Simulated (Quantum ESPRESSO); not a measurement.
Computed results, one entry a study.

## Al (Fm-3m): coupling and resistivity with EPW

Symmetry: Fm-3m, No. 225, cubic system. The conventional cell has a = 3.978 Å, b = 3.978 Å, c = 3.978 Å, α = 90.00°, β = 90.00°, γ = 90.00°. Nearest to Al lie 12 Al at 2.81 Å.

```xyz
1
Lattice="0.0000 1.9891 1.9891 1.9891 0.0000 1.9891 1.9891 1.9891 0.0000" Properties=species:S:1:pos:R:3 pbc="T T T"
Al    0.0000    0.0000    0.0000
```

* method: DFT LDA, scalar-relativistic, plane waves, PseudoDojo 0.4.1 norm-conserving pseudopotentials
* program: Quantum ESPRESSO 7.5
* settings of one run: cutoff 598.7 eV, cold occupations, smearing width 0.2721 eV, n Wannier 4, projections Al: s;p, frozen window top 5 eV over the Fermi level, coarse k mesh 12×12×12, 4×4×4 q-mesh, 16×16×16 k-mesh, fine q mesh 20×20×20, fine mesh 40×40×40, delta width 0 eV; 0 is adaptive, window 0.32 eV, temperatures (150, 200, 273, 300, 400, 500) K
* cost: 13 runs, 78 min in all on 8 MPI ranks of Arm Neoverse N1, shared host (the runs of this entry)
* notes: The last refinement of the mesh moved the resistivity by 17 %, so it is not converged, and no rank of the meshes against a measured value means much. Between 150 and 500 K the resistivity rises by a factor of 2.09, against 3.33 for a straight line through the origin; phonon scattering should fall faster than that line on cooling, so the temperature dependence is not converged. The q mesh of ph.x (4×4×4), the k mesh and smearing of the ground state (16×16×16) and EPW’s coarse k mesh (12×12×12) were not varied. Only scattering by harmonic phonons counts; impurities, grain boundaries and thermal expansion are left out, and μ* is typed.
* Wannier functions, band error: 4 functions; 36 meV r.m.s.
* coupling constant λ, fine k 32×32×32, q 16×16×16, width 0.1 eV, window 0.41 eV: 0.468
* ħω_log: 25.6 meV
* Tc at μ* = 0.13, Allen–Dynes: 1.6 K
* resistivity at 300 K, 24×24×24: 1.74 μΩ cm
* resistivity at 300 K, 32×32×32: 2.36 μΩ cm
* resistivity at 300 K, 40×40×40: 2.77 μΩ cm

[The logs of pw.x and epw.x are selected lines.]

[Logs are printed without paths, hosts, clocks, repeated set-up lines and the standing remarks that a program may print on its own settings, such as how far it seeks lower states.]

[Hosts, paths, dates, database ids (printed as entryN), source tags and the programs' standing remarks are cut or masked in the printed files.]
